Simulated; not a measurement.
# Charge state +2 of V_i (6-fold void) in Li3VO4 (Pmn2_1)

Aim: the structure, spin and electronic states of V_i (6-fold void) in Li3VO4 (Pmn2_1) with charge +2. The model is a cell of 64 host atoms with 1 V put in.

Calculated with an electronic-structure code; plane-wave PAW DFT, PBEsol; relaxation and single points of a defect supercell at fixed charge in a uniform background.

**1. Starting point**

The cell holds 65 atoms: 24 Li, 9 V and 32 O. Cell: a = 9.648 Å, b = 9.648 Å, c = 9.648 Å, α = 98.7°, β = 111.7°, γ = 118.7°. It derives from Li3VO4 (space group Pmn2_1). Nearest the centre at fractional (0.414, 0.165, 0.249): V65 at 0.00 Å, Li23 at 2.02 Å, O33 at 2.02 Å, O42 at 2.02 Å, Li5 at 2.03 Å, Li9 at 2.03 Å, O57 at 2.29 Å, O37 at 2.37 Å. The cell carries charge +2.

Screening for the image-charge correction: ε∞ = (3.25, 3.13, 3.33), ε0 = (6.65, 6.29, 7.70), from a response run on this crystal (DFPT, PBEsol) at that run's own cell.

The cell's shortest repeat is 9.6 Å.

The run is spin-polarised, with the moment locked to 1 μB.

**2. Relaxation, PBEsol**

Each atom starts 0.05 Å or so off its site in a random direction: a symmetric start keeps its symmetry, and would miss off-centre moves and Jahn–Teller distortions. Forces are taken at one point at (¼, ¼, ¼). The cell holds 2 electrons fewer than the neutral one, with a uniform background that keeps it neutral on the whole. The electron count is odd, so at least one spin is unpaired; this run locks the moment at 1 μB.

Contents of qp2_M1.relax/input.yaml:

```yaml
crystal:
  lattice:
    - [-6.28601216, 5.41796067, 4.92165736]
    - [6.28601216, -5.41796067, 4.92165736]
    - [6.28601216, 5.41796067, -4.92165736]
  atoms:
    - { symbol: Li, position: [0.33914451, 0.12883353, 0.45779915] }
    - { symbol: Li, position: [0.33914451, 0.62883353, 0.95779915] }
    - { symbol: Li, position: [0.83914451, 0.12883353, 0.95779915] }
    - { symbol: Li, position: [0.83914451, 0.62883353, 0.45779915] }
    - { symbol: Li, position: [0.42103438, 0.38134536, 0.29220085] }
    - { symbol: Li, position: [0.42103438, 0.88134536, 0.79220085] }
    - { symbol: Li, position: [0.92103438, 0.38134536, 0.79220085] }
    - { symbol: Li, position: [0.92103438, 0.88134536, 0.29220085] }
    - { symbol: Li, position: [0.42103438, 0.12883353, 0.03968902] }
    - { symbol: Li, position: [0.42103438, 0.62883353, 0.53968902] }
    - { symbol: Li, position: [0.92103438, 0.12883353, 0.53968902] }
    - { symbol: Li, position: [0.92103438, 0.62883353, 0.03968902] }
    - { symbol: Li, position: [0.33914451, 0.38134536, 0.71031098] }
    - { symbol: Li, position: [0.33914451, 0.88134536, 0.21031098] }
    - { symbol: Li, position: [0.83914451, 0.38134536, 0.21031098] }
    - { symbol: Li, position: [0.83914451, 0.88134536, 0.71031098] }
    - { symbol: Li, position: [0.08861835, 0.25533765, 0.33328069] }
    - { symbol: Li, position: [0.08861835, 0.75533765, 0.83328069] }
    - { symbol: Li, position: [0.58861835, 0.25533765, 0.83328069] }
    - { symbol: Li, position: [0.58861835, 0.75533765, 0.33328069] }
    - { symbol: Li, position: [0.17205696, 0.25533765, 0.91671931] }
    - { symbol: Li, position: [0.17205696, 0.75533765, 0.41671931] }
    - { symbol: Li, position: [0.67205696, 0.25533765, 0.41671931] }
    - { symbol: Li, position: [0.67205696, 0.75533765, 0.91671931] }
    - { symbol: V, position: [0.08546854, 0.00052658, 0.08494196] }
    - { symbol: V, position: [0.08546854, 0.50052658, 0.58494196] }
    - { symbol: V, position: [0.58546854, 0.00052658, 0.58494196] }
    - { symbol: V, position: [0.58546854, 0.50052658, 0.08494196] }
    - { symbol: V, position: [0.16558462, 0.00052658, 0.66505804] }
    - { symbol: V, position: [0.16558462, 0.50052658, 0.16505804] }
    - { symbol: V, position: [0.66558462, 0.00052658, 0.16505804] }
    - { symbol: V, position: [0.66558462, 0.50052658, 0.66505804] }
    - { symbol: O, position: [0.21519257, 0.1676592, 0.27234663] }
    - { symbol: O, position: [0.21519257, 0.6676592, 0.77234663] }
    - { symbol: O, position: [0.71519257, 0.1676592, 0.77234663] }
    - { symbol: O, position: [0.71519257, 0.6676592, 0.27234663] }
    - { symbol: O, position: [0.41314872, 0.32682811, 0.08632061] }
    - { symbol: O, position: [0.41314872, 0.82682811, 0.58632061] }
    - { symbol: O, position: [0.91314872, 0.32682811, 0.58632061] }
    - { symbol: O, position: [0.91314872, 0.82682811, 0.08632061] }
    - { symbol: O, position: [0.21519257, 0.44284594, 0.54753337] }
    - { symbol: O, position: [0.21519257, 0.94284594, 0.04753337] }
    - { symbol: O, position: [0.71519257, 0.44284594, 0.04753337] }
    - { symbol: O, position: [0.71519257, 0.94284594, 0.54753337] }
    - { symbol: O, position: [0.14531257, 0.44284594, 0.97765337] }
    - { symbol: O, position: [0.14531257, 0.94284594, 0.47765337] }
    - { symbol: O, position: [0.64531257, 0.44284594, 0.47765337] }
    - { symbol: O, position: [0.64531257, 0.94284594, 0.97765337] }
    - { symbol: O, position: [0.14531257, 0.1676592, 0.70246663] }
    - { symbol: O, position: [0.14531257, 0.6676592, 0.20246663] }
    - { symbol: O, position: [0.64531257, 0.1676592, 0.20246663] }
    - { symbol: O, position: [0.64531257, 0.6676592, 0.70246663] }
    - { symbol: O, position: [0.37002561, 0.05452162, 0.81550399] }
    - { symbol: O, position: [0.37002561, 0.55452162, 0.31550399] }
    - { symbol: O, position: [0.87002561, 0.05452162, 0.31550399] }
    - { symbol: O, position: [0.87002561, 0.55452162, 0.81550399] }
    - { symbol: O, position: [0.48901763, 0.05452162, 0.43449601] }
    - { symbol: O, position: [0.48901763, 0.55452162, 0.93449601] }
    - { symbol: O, position: [0.98901763, 0.05452162, 0.93449601] }
    - { symbol: O, position: [0.98901763, 0.55452162, 0.43449601] }
    - { symbol: O, position: [0.49050749, 0.32682811, 0.66367939] }
    - { symbol: O, position: [0.49050749, 0.82682811, 0.16367939] }
    - { symbol: O, position: [0.99050749, 0.32682811, 0.16367939] }
    - { symbol: O, position: [0.99050749, 0.82682811, 0.66367939] }
    - { symbol: V, position: [0.414178, 0.165194, 0.248984] }
  host:
    repeats: [1, 1, 1]
    atoms:
      - { symbol: Li, position: [0.33914451, 0.12883353, 0.45779915] }
      - { symbol: Li, position: [0.33914451, 0.62883353, 0.95779915] }
      # ... 62 more atoms of the perfect host
total_charge: 2
basis:
  ecutwfc: 420
  xc_grid: 2
hamiltonian:
  xc: pbesol
kpoints:
  mp_grid: { grid: [1, 1, 1], shift: [0.25, 0.25, 0.25] }
magnetization:
  spin_polarized: true
  initial_magnetization: 1
  spin_locking: { lock_magnetization: hard }
scf:
  occupations: { method: fixed }
  max_iter: 100
output:
  forces: true
  charged_corrections:
    epsilon: [3.25, 3.13, 3.33]
    static_epsilon: [6.65, 6.29, 7.7]
    defect_position: [0.414178, 0.165194, 0.248984]
relax:
  f_tol: 0.02
  max_steps: 80
  random_displacement: { amplitude: 0.05, seed: 2858 }
checkpoint:
  write: "../qp2_M1.relax.run"
  compress: false
  write_wavefunctions: true
  write_every: 100000
```

Launch:

```sh
dft run input.yaml --threads 4 --pin off --max-ram 7536MiB --backend cpu --events-out ev --progress --plain --runs-dir out
```

Numbers of over 12 decimals in the logs are rounded to 6 here.

Output:

```text
[... repeated set-up lines and file paths are left out, and long positions are rounded to six places ...]
Engine: dft, x86_64-unknown-linux-gnu
Pseudopotentials: kind: paw
Pseudopotential: Li, paw, valence charge 3, recommended cutoff 420 eV (normal), Li.paw
Pseudopotential: V, paw, valence charge 13, recommended cutoff 420 eV (normal), V.paw
Pseudopotential: O, paw, valence charge 6, recommended cutoff 420 eV (normal), O.paw
Functional definition: PBEsol
  exchange = pbesol_x
  correlation = pbesol_c
Crystal: 65 atoms, lattice volume = 670.475 Å³
Basis set: ecut = 420 eV, 13091 PW (Γ), exchange–correlation on 144×144×144 points (8 copies of the dense FFT grid, shifted against one another)
Bands: 255, of which v1, the nominal top of the filled ones, is band 190 counted from 1 (189 counted from 0)
Symmetry: 1 space group operations
k-points: 1
Non-local potential: Li, projectors of the file, l = 0: 3, l = 1: 2, l = 2: 1
Non-local potential: V, projectors of the file, l = 0: 3, l = 1: 2, l = 2: 3, l = 3: 1
Non-local potential: O, projectors of the file, l = 0: 2, l = 1: 2, l = 2: 1
PAW form: soft (Blöchl's): semilocal exchange-correlation on the pseudo side does not see the compensation charge
PAW frozen core: V, regenerated for the run's functional, and the local potential with it (the file was generated under x = pbe(κ = 0.804, μ = 0.219515), c = pbe(β = 0.066725))
PAW frozen core: O, regenerated for the run's functional, and the local potential with it (the file was generated under x = pbe(κ = 0.804, μ = 0.219515), c = pbe(β = 0.066725))
PAW one-centre angular grid: Li, 110 points (default); XC on 64 Gauss nodes
PAW one-centre angular grid: V, 590 points (default); XC on 64 Gauss nodes
PAW one-centre angular grid: O, 110 points (default); XC on 64 Gauss nodes
Initial density: superposition of atomic densities (chi_scale 0.1, normalization cell, long waves kept (reshape's long-wave potential 0.43 eV rms))
Starting moments: Σ|m| = 1 μB on 65 of 65 sites
Initial wavefunctions: pseudopotential atomic-orbital guess
Functional: x = pbesol(κ = 0.804, μ = 0.123457), c = pbesol(β = 0.046)
SCF iter   1: F=—  HF=-48912.795276 eV  |F-HF|=—  |Δ(HF+E_count)|=         —  Δρ=1.17e-1 (↑1.15e-1 ↓1.17e-1)  dr2=6.87e2  dr2_m=9.45e-2  M=1.000 μB ∫|m|=1.033 μB  β_m=0.30  ethr=3.10e-3  ⟨swp⟩=4.0  Hψ=1396  notcnv=0  defer=122
preconditioner: auto → Resta (q_TF=auto, 2.481 Å⁻¹)  ε∞=5.4  [insulator: Δε(μ)=0.029 eV  Ē_g=11.039 eV  n_scr=170 (ndim 8)  ℏωp=23.1 eV  f_vac=0.000  ε∞_Penn≈5.4]
spin=Collinear: Resta preconditioning applied to the charge; magnetization (m = ρ↑ − ρ↓) channel mixes plain (no charge-response kernel on spin).
SCF iter   2: F=—  HF=-48893.444754 eV  |F-HF|=—  |Δ(HF+E_count)|=    1.94e1  Δρ=7.67e-2 (↑7.67e-2 ↓7.14e-2)  dr2=2.31e2  dr2_m=7.62e-1  M=1.000 μB ∫|m|=1.092 μB  β_m=0.25  ethr=3.10e-3  ⟨swp⟩=3.0  Hψ=1202  notcnv=0  defer=126
SCF iter   3: F=—  HF=-48871.162840 eV  |F-HF|=—  |Δ(HF+E_count)|=    2.23e1  Δρ=4.40e-2 (↑4.21e-2 ↓4.40e-2)  dr2=6.24e1  dr2_m=2.47e-1  M=1.000 μB ∫|m|=1.078 μB  β_m=0.30  ethr=3.10e-3  ⟨swp⟩=5.0  Hψ=961  notcnv=0  defer=110
SCF iter   4: F=—  HF=-48865.332856 eV  |F-HF|=—  |Δ(HF+E_count)|=    5.83e0  Δρ=2.52e-2 (↑2.23e-2 ↓2.52e-2)  dr2=1.25e1  dr2_m=5.30e-1  M=1.000 μB ∫|m|=1.094 μB  β_m=0.39  ethr=3.10e-3  ⟨swp⟩=3.0  Hψ=819  notcnv=0  defer=124
SCF iter   5: F=—  HF=-48863.960720 eV  |F-HF|=—  |Δ(HF+E_count)|=    1.37e0  Δρ=1.57e-2 (↑1.42e-2 ↓1.57e-2)  dr2=4.97e0  dr2_m=2.36e-1  M=1.000 μB ∫|m|=1.102 μB  β_m=0.47  ethr=3.10e-3  ⟨swp⟩=2.0  Hψ=847  notcnv=0  defer=125
SCF iter   6: F=—  HF=-48864.804876 eV  |F-HF|=—  |Δ(HF+E_count)|=   8.44e-1  Δρ=3.72e-2 (↑3.72e-2 ↓2.12e-2)  dr2=2.70e1  dr2_m=1.02e0  M=1.000 μB ∫|m|=2.874 μB  β_m=0.42  ethr=1.31e-3  ⟨swp⟩=3.0  Hψ=1110  notcnv=0  defer=125  recentre
SCF iter   7: F=—  HF=-48863.834990 eV  |F-HF|=—  |Δ(HF+E_count)|=   9.70e-1  Δρ=7.97e-3 (↑7.97e-3 ↓6.96e-3)  dr2=1.31e0  dr2_m=3.66e-2  M=1.000 μB ∫|m|=1.277 μB  β_m=0.38  ethr=1.31e-3  ⟨swp⟩=3.0  Hψ=912  notcnv=0  defer=123
SCF iter   8: F=—  HF=-48863.723724 eV  |F-HF|=—  |Δ(HF+E_count)|=   1.11e-1  Δρ=4.53e-3 (↑4.53e-3 ↓3.92e-3)  dr2=2.73e-1  dr2_m=3.60e-2  M=1.000 μB ∫|m|=1.313 μB  β_m=0.45  ethr=3.45e-4  ⟨swp⟩=2.0  Hψ=537  notcnv=0  defer=125
SCF iter   9: F=—  HF=-48863.741030 eV  |F-HF|=—  |Δ(HF+E_count)|=   1.73e-2  Δρ=3.85e-3 (↑3.85e-3 ↓2.69e-3)  dr2=1.82e-1  dr2_m=2.95e-2  M=1.000 μB ∫|m|=1.340 μB  β_m=0.52  ethr=7.20e-5  ⟨swp⟩=3.0  Hψ=688  notcnv=0  defer=127
SCF iter  10: F=—  HF=-48863.781900 eV  |F-HF|=—  |Δ(HF+E_count)|=   4.09e-2  Δρ=4.49e-3 (↑4.49e-3 ↓3.64e-3)  dr2=7.38e-2  dr2_m=8.73e-2  M=1.000 μB ∫|m|=1.516 μB  β_m=0.76  ethr=4.79e-5  ⟨swp⟩=3.0  Hψ=635  notcnv=0  defer=127
SCF iter  11: F=—  HF=-48863.898881 eV  |F-HF|=—  |Δ(HF+E_count)|=   1.17e-1  Δρ=4.01e-3 (↑4.01e-3 ↓3.87e-3)  dr2=9.96e-2  dr2_m=5.75e-2  M=1.000 μB ∫|m|=1.647 μB  β_m=0.88  ethr=1.95e-5  ⟨swp⟩=3.0  Hψ=910  notcnv=0  defer=127
SCF iter  12: F=—  HF=-48863.974185 eV  |F-HF|=—  |Δ(HF+E_count)|=   7.53e-2  Δρ=3.40e-3 (↑3.40e-3 ↓3.29e-3)  dr2=2.92e-1  dr2_m=5.48e-3  M=1.000 μB ∫|m|=1.647 μB  β_m=0.74  ethr=1.95e-5  ⟨swp⟩=4.0  Hψ=777  notcnv=0  defer=127
SCF iter  13: F=—  HF=-48863.949581 eV  |F-HF|=—  |Δ(HF+E_count)|=   2.46e-2  Δρ=2.54e-3 (↑2.54e-3 ↓2.33e-3)  dr2=1.19e-1  dr2_m=9.04e-3  M=1.000 μB ∫|m|=1.657 μB  β_m=0.56  ethr=1.95e-5  ⟨swp⟩=4.0  Hψ=1118  notcnv=0  defer=127
SCF iter  14: F=—  HF=-48863.938817 eV  |F-HF|=—  |Δ(HF+E_count)|=   1.08e-2  Δρ=5.66e-4 (↑5.66e-4 ↓4.78e-4)  dr2=5.92e-3  dr2_m=2.44e-4  M=1.000 μB ∫|m|=1.643 μB  β_m=0.62  ethr=1.95e-5  ⟨swp⟩=4.0  Hψ=768  notcnv=0  defer=127
SCF iter  15: F=—  HF=-48863.938314 eV  |F-HF|=—  |Δ(HF+E_count)|=   5.03e-4  Δρ=2.76e-4 (↑2.76e-4 ↓2.14e-4)  dr2=1.49e-3  dr2_m=6.01e-5  M=1.000 μB ∫|m|=1.647 μB  β_m=0.64  ethr=1.56e-6  ⟨swp⟩=2.0  Hψ=625  notcnv=0  defer=127
SCF iter  16: F=—  HF=-48863.938342 eV  |F-HF|=—  |Δ(HF+E_count)|=   2.78e-5  Δρ=1.55e-4 (↑1.51e-4 ↓1.55e-4)  dr2=4.92e-4  dr2_m=3.89e-5  M=1.000 μB ∫|m|=1.651 μB  β_m=0.58  ethr=3.92e-7  ⟨swp⟩=3.0  Hψ=723  notcnv=0  defer=127
SCF iter  17: F=—  HF=-48863.938331 eV  |F-HF|=—  |Δ(HF+E_count)|=   1.07e-5  Δρ=6.42e-5 (↑5.96e-5 ↓6.42e-5)  dr2=8.75e-5  dr2_m=7.09e-6  M=1.000 μB ∫|m|=1.651 μB  β_m=0.53  ethr=1.30e-7  ⟨swp⟩=2.0  Hψ=658  notcnv=0  defer=127
SCF iter  18: F=—  HF=-48863.938339 eV  |F-HF|=—  |Δ(HF+E_count)|=   7.36e-6  Δρ=4.25e-5 (↑4.25e-5 ↓2.74e-5)  dr2=2.87e-5  dr2_m=2.17e-6  M=1.000 μB ∫|m|=1.651 μB  β_m=0.57  ethr=2.31e-8  ⟨swp⟩=2.0  Hψ=756  notcnv=0  defer=127
[...]
SCF iter   1: F=—  HF=-48870.211187 eV  |F-HF|=—  |Δ(HF+E_count)|=         —  Δρ=1.09e-4 (↑1.03e-4 ↓1.09e-4)  dr2=2.90e-4  dr2_m=5.44e-6  M=1.000 μB ∫|m|=1.488 μB  β_m=0.30  ethr=7.15e-7  ⟨swp⟩=5.0  Hψ=891  notcnv=0  defer=127
SCF iter   2: F=—  HF=-48870.211137 eV  |F-HF|=—  |Δ(HF+E_count)|=   5.00e-5  Δρ=6.67e-5 (↑6.67e-5 ↓6.45e-5)  dr2=8.70e-5  dr2_m=3.11e-6  M=1.000 μB ∫|m|=1.487 μB  β_m=0.41  ethr=7.65e-8  ⟨swp⟩=1.0  Hψ=526  notcnv=0  defer=114
SCF iter   3: F=—  HF=-48870.210905 eV  |F-HF|=—  |Δ(HF+E_count)|=   2.32e-4  Δρ=5.32e-5 (↑4.62e-5 ↓5.32e-5)  dr2=7.67e-5  dr2_m=1.56e-6  M=1.000 μB ∫|m|=1.487 μB  β_m=0.41  ethr=2.29e-8  ⟨swp⟩=2.0  Hψ=667  notcnv=0  defer=114
SCF iter   4: F=—  HF=-48870.210903 eV  |F-HF|=—  |Δ(HF+E_count)|=   2.26e-6  Δρ=4.69e-5 (↑4.69e-5 ↓3.39e-5)  dr2=5.63e-5  dr2_m=9.49e-7  M=1.000 μB ∫|m|=1.487 μB  β_m=0.35  ethr=2.02e-8  ⟨swp⟩=2.0  Hψ=667  notcnv=0  defer=114
SCF iter   5: F=—  HF=-48870.210899 eV  |F-HF|=—  |Δ(HF+E_count)|=   3.91e-6  Δρ=1.55e-5 (↑1.55e-5 ↓1.05e-5)  dr2=3.40e-6  dr2_m=3.40e-7  M=1.000 μB ∫|m|=1.487 μB  β_m=0.35  ethr=1.49e-8  ⟨swp⟩=2.0  Hψ=589  notcnv=0  defer=114
SCF iter   6: F=—  HF=-48870.210899 eV  |F-HF|=—  |Δ(HF+E_count)|=   2.05e-7  Δρ=1.10e-5 (↑1.10e-5 ↓6.43e-6)  dr2=7.19e-7  dr2_m=2.42e-7  M=1.000 μB ∫|m|=1.487 μB  β_m=0.60  ethr=8.97e-10  ⟨swp⟩=2.0  Hψ=675  notcnv=0  defer=114
SCF iter   7: F=—  HF=-48870.210899 eV  |F-HF|=—  |Δ(HF+E_count)|=   5.43e-7  Δρ=9.21e-6 (↑9.21e-6 ↓5.75e-6)  dr2=1.19e-6  dr2_m=9.76e-8  M=1.000 μB ∫|m|=1.487 μB  β_m=0.54  ethr=1.90e-10  ⟨swp⟩=2.0  Hψ=766  notcnv=0  defer=114
SCF iter   8: F=—  HF=-48870.210899 eV  |F-HF|=—  |Δ(HF+E_count)|=   1.40e-8  Δρ=4.85e-6 (↑4.85e-6 ↓3.49e-6)  dr2=2.13e-7  dr2_m=5.30e-8  M=1.000 μB ∫|m|=1.487 μB  β_m=0.61  ethr=1.90e-10  ⟨swp⟩=2.0  Hψ=772  notcnv=0  defer=114
SCF iter   9: F=—  HF=-48870.210899 eV  |F-HF|=—  |Δ(HF+E_count)|=   8.41e-8  Δρ=3.47e-6 (↑3.47e-6 ↓2.40e-6)  dr2=1.22e-7  dr2_m=2.11e-8  M=1.000 μB ∫|m|=1.487 μB  β_m=0.61  ethr=2.64e-11  ⟨swp⟩=3.0  Hψ=1261  notcnv=0
iter 10 did not close the SCF: its close was put off for a magnetic moment that had not settled (scf_convergence_deferred on its scf_iter line)
SCF iter  10: F=-48870.210899 eV  HF=-48870.210899 eV  |F-HF|=3.34e-8  |Δ(HF+E_count)|=   2.49e-8  Δρ=1.97e-6 (↑1.97e-6 ↓1.49e-6)  dr2=5.88e-8  dr2_m=4.88e-9  M=1.000 μB ∫|m|=1.487 μB  β_m=0.62  ethr=2.64e-11  ⟨swp⟩=3.0  Hψ=1260  notcnv=0
SCF iter  11: F=-48870.210899 eV  HF=-48870.210899 eV  |F-HF|=3.66e-8  |Δ(HF+E_count)|=   1.17e-8  Δρ=1.54e-6 (↑1.54e-6 ↓1.34e-6)  dr2=4.92e-8  dr2_m=1.87e-9  M=1.000 μB ∫|m|=1.487 μB  ethr=1.55e-11  ⟨swp⟩=1.0  Hψ=1277  notcnv=0
SCF 13 converged in 11 iterations: F = -48870.210899 eV  dr2 = 4.92e-8
relax step  13: F+E_penalty+E_count = -48870.21089925 eV  Δ(F+E_penalty+E_count) = -1.925e-4 eV  max|allowed force component| = 1.626e-2 eV/Å  Δτ_max = 0.0038 Å  (11 SCF iters, accepted)
NSCF: frozen V_eff on 1 k-points
the band table was solved once a step of the walk had ended and its energy, with any forces and stress, was formed, with the checks that follow a solve (2110 applications of the Hamiltonian). They found nothing against the state; [...]
SCF converged after 11 iterations
Stability checked in part: among states of this total moment the steps that led to this state did not find it unstable. No probe was made; neither looks for a lower state of another moment (fixed_total_moment; see scf.lower_state_search)
Magnetization: 1.0000 μB (190.0000 up, 189.0000 down)
Absolute magnetization: 1.5104 μB (∫|ρ↑−ρ↓|, with the PAW one-centre terms)
Spin contamination: 0.2046 ħ² per cell (⟨S²⟩ above its minimum at these occupations)
Per-site moments (μB) at R_I (Å): [(-4.4041126905999876e-5, 0.782840), (2.447444799471156e-5, 0.795393), (0.000186833, 0.803915), [... 62 left out ...]
Free energy (F): -48870.210899 eV
Harris-Foulkes:  -48870.210899 eV  (|F-HF|=3.66e-8)
Internal energy: -48870.210899 eV  (E = F + TS)
E sigma→0 (E₀):  -48870.210899 eV
Fermi energy:    6.407875 (↑ 6.382020, ↓ 6.407875) eV
--- Per-component energies (eV) ---
  E_band       = -5080.658570
  E_kinetic    = 9147.808897
  E_local      = -30869.517512  (includes V_loc(G=0)·N_el)
  E_nonlocal   = 314.100479
  E_hartree    = 12143.562971
  E_xc         = -3746.825614
  E_vxc        = -4799.130619  (∫ρ·V_xc dr)
  E_paw        = -15099.286177  (= ΣΔE_a)
  E_vpaw       = -3161.137324  (= ΣTr[D̂ρ^β])
  E_aug_tail   = 0.081071  (compensation charges beyond the density's cutoff)
  E_ewald      = -20762.611340
  E_core_change = 2.476325  (= ΣΔE_core)
  E_smearing   = -0.000000  (= −TS)
  E_closure    = -0.000000  (closes the sum)
  E_deformation_potential = 31.143489  (in the stress; not in F)
  Σ components = -48870.210899   (vs F -48870.210899, Δ=0.00e0)
--- Forces (eV/Å), atoms counted from 1 ---
  atom   1  Li    -0.00062076    -0.00003667     0.00101728
  atom   2  Li     0.00102433     0.00046144     0.00058494
  [... 2 atoms left out ...]
  atom   5  Li    -0.00319817     0.00027874    -0.00724084
  [... 3 atoms left out ...]
  atom   9  Li     0.00246169    -0.00024820     0.00430273
  [... 4 atoms left out ...]
  atom  14  Li    -0.00031362     0.00100362    -0.00021464
  [... 8 atoms left out ...]
  atom  23  Li     0.00024335    -0.00204558    -0.00067278
  [... 9 atoms left out ...]
  atom  33  O      0.01156097    -0.00583840    -0.00447663
  [... 3 atoms left out ...]
  atom  37  O     -0.00019631    -0.00505108     0.00737885
  [... 4 atoms left out ...]
  atom  42  O     -0.00306523    -0.00064382    -0.00011346
  [... 14 atoms left out ...]
  atom  57  O      0.00121322    -0.00125596    -0.00448046
  [... 7 atoms left out ...]
  atom  65  V     -0.01307041     0.01626069     0.00778790
  max |Σ_I F_I| component: 3.41e-5 eV/Å
--- Charged-cell corrections in eV (Makov–Payne, q = +2.000 e, ε = [6.650, 6.290, 7.700]) ---
  F (periodic)     = -48870.210899  (uncorrected; the corrections below are reported, never added to it)
  E_corr1          = +1.382556  (monopole, q²α_M/2ε̄L, of the cell on which ε is isotropic)
  F Makov-Payne    = -48868.828343  (F + E_corr1; no measured alignment; for a localised charge, not one spread in a band: unchecked)
  no potential alignment in this run, which stands beside a crystal: run the host's input off dft write-host-input, and read the two finished runs by dft place-levels (neither reads a slab, a wire or a sheet, whose cell leaves a vacuum)
--- Band table (eV) ---
  k-point 0 ↑: bands = ["-59.5475", "-59.4672", "-59.4291", "-59.4080", [... 247 left out ...] "13.8564", "13.9250", "14.0062", "14.1064"]
  k-point 0 ↓: bands = ["-59.5148", "-59.4309", "-59.4136", "-59.3881", [... 247 left out ...] "13.8644", "13.9302", "14.0194", "14.1138"]
--- Relaxed structure (13 steps of the walk, 12 accepted, 0 SCFs on fresh bases) ---
  F+E_penalty+E_count = -48870.21089925 eV   max|allowed force component| = 1.626e-2 eV/Å
  atoms:
    - { symbol: Li, position: [0.321234, 0.123614, 0.473661] }
    - { symbol: Li, position: [0.338344, 0.625175, 0.961051] }
    [... 2 atoms left out ...]
    - { symbol: Li, position: [0.443016, 0.433676, 0.312446] }
    [... 3 atoms left out ...]
    - { symbol: Li, position: [0.424129, 0.113005, 0.005056] }
    [... 4 atoms left out ...]
    - { symbol: Li, position: [0.318585, 0.849051, 0.195633] }
    [... 8 atoms left out ...]
    - { symbol: Li, position: [0.763336, 0.326062, 0.438767] }
    [... 9 atoms left out ...]
    - { symbol: O, position: [0.247177, 0.185914, 0.287302] }
    [... 3 atoms left out ...]
    - { symbol: O, position: [0.422962, 0.305512, 0.114466] }
    [... 4 atoms left out ...]
    - { symbol: O, position: [0.240157, 0.953987, 0.055830] }
    [... 14 atoms left out ...]
    - { symbol: O, position: [0.469709, 0.061162, 0.408241] }
    [... 7 atoms left out ...]
    - { symbol: V, position: [0.423666, 0.168517, 0.258289] }
```

The job ended after 4.2 min (4 threads of Intel Xeon 6975P-C (Granite Rapids), shared host; peak memory 2.3 GiB; 16 min of CPU time).

(Continued in part 2 of 2.)

[Logs are printed without paths, hosts, clocks, repeated set-up lines and the standing remarks that a program may print on its own settings, such as how far it seeks lower states.]

[Hosts, paths, dates, database ids (printed as entryN), source tags and the programs' standing remarks are cut or masked in the printed files.]

[A defect's name tells the site on which it was built; relaxed atoms can leave that site.]

[For some hosts the program warned that the k-mesh of the response run may be too coarse for force constants and the static dielectric constant; such warnings are not shown here.]
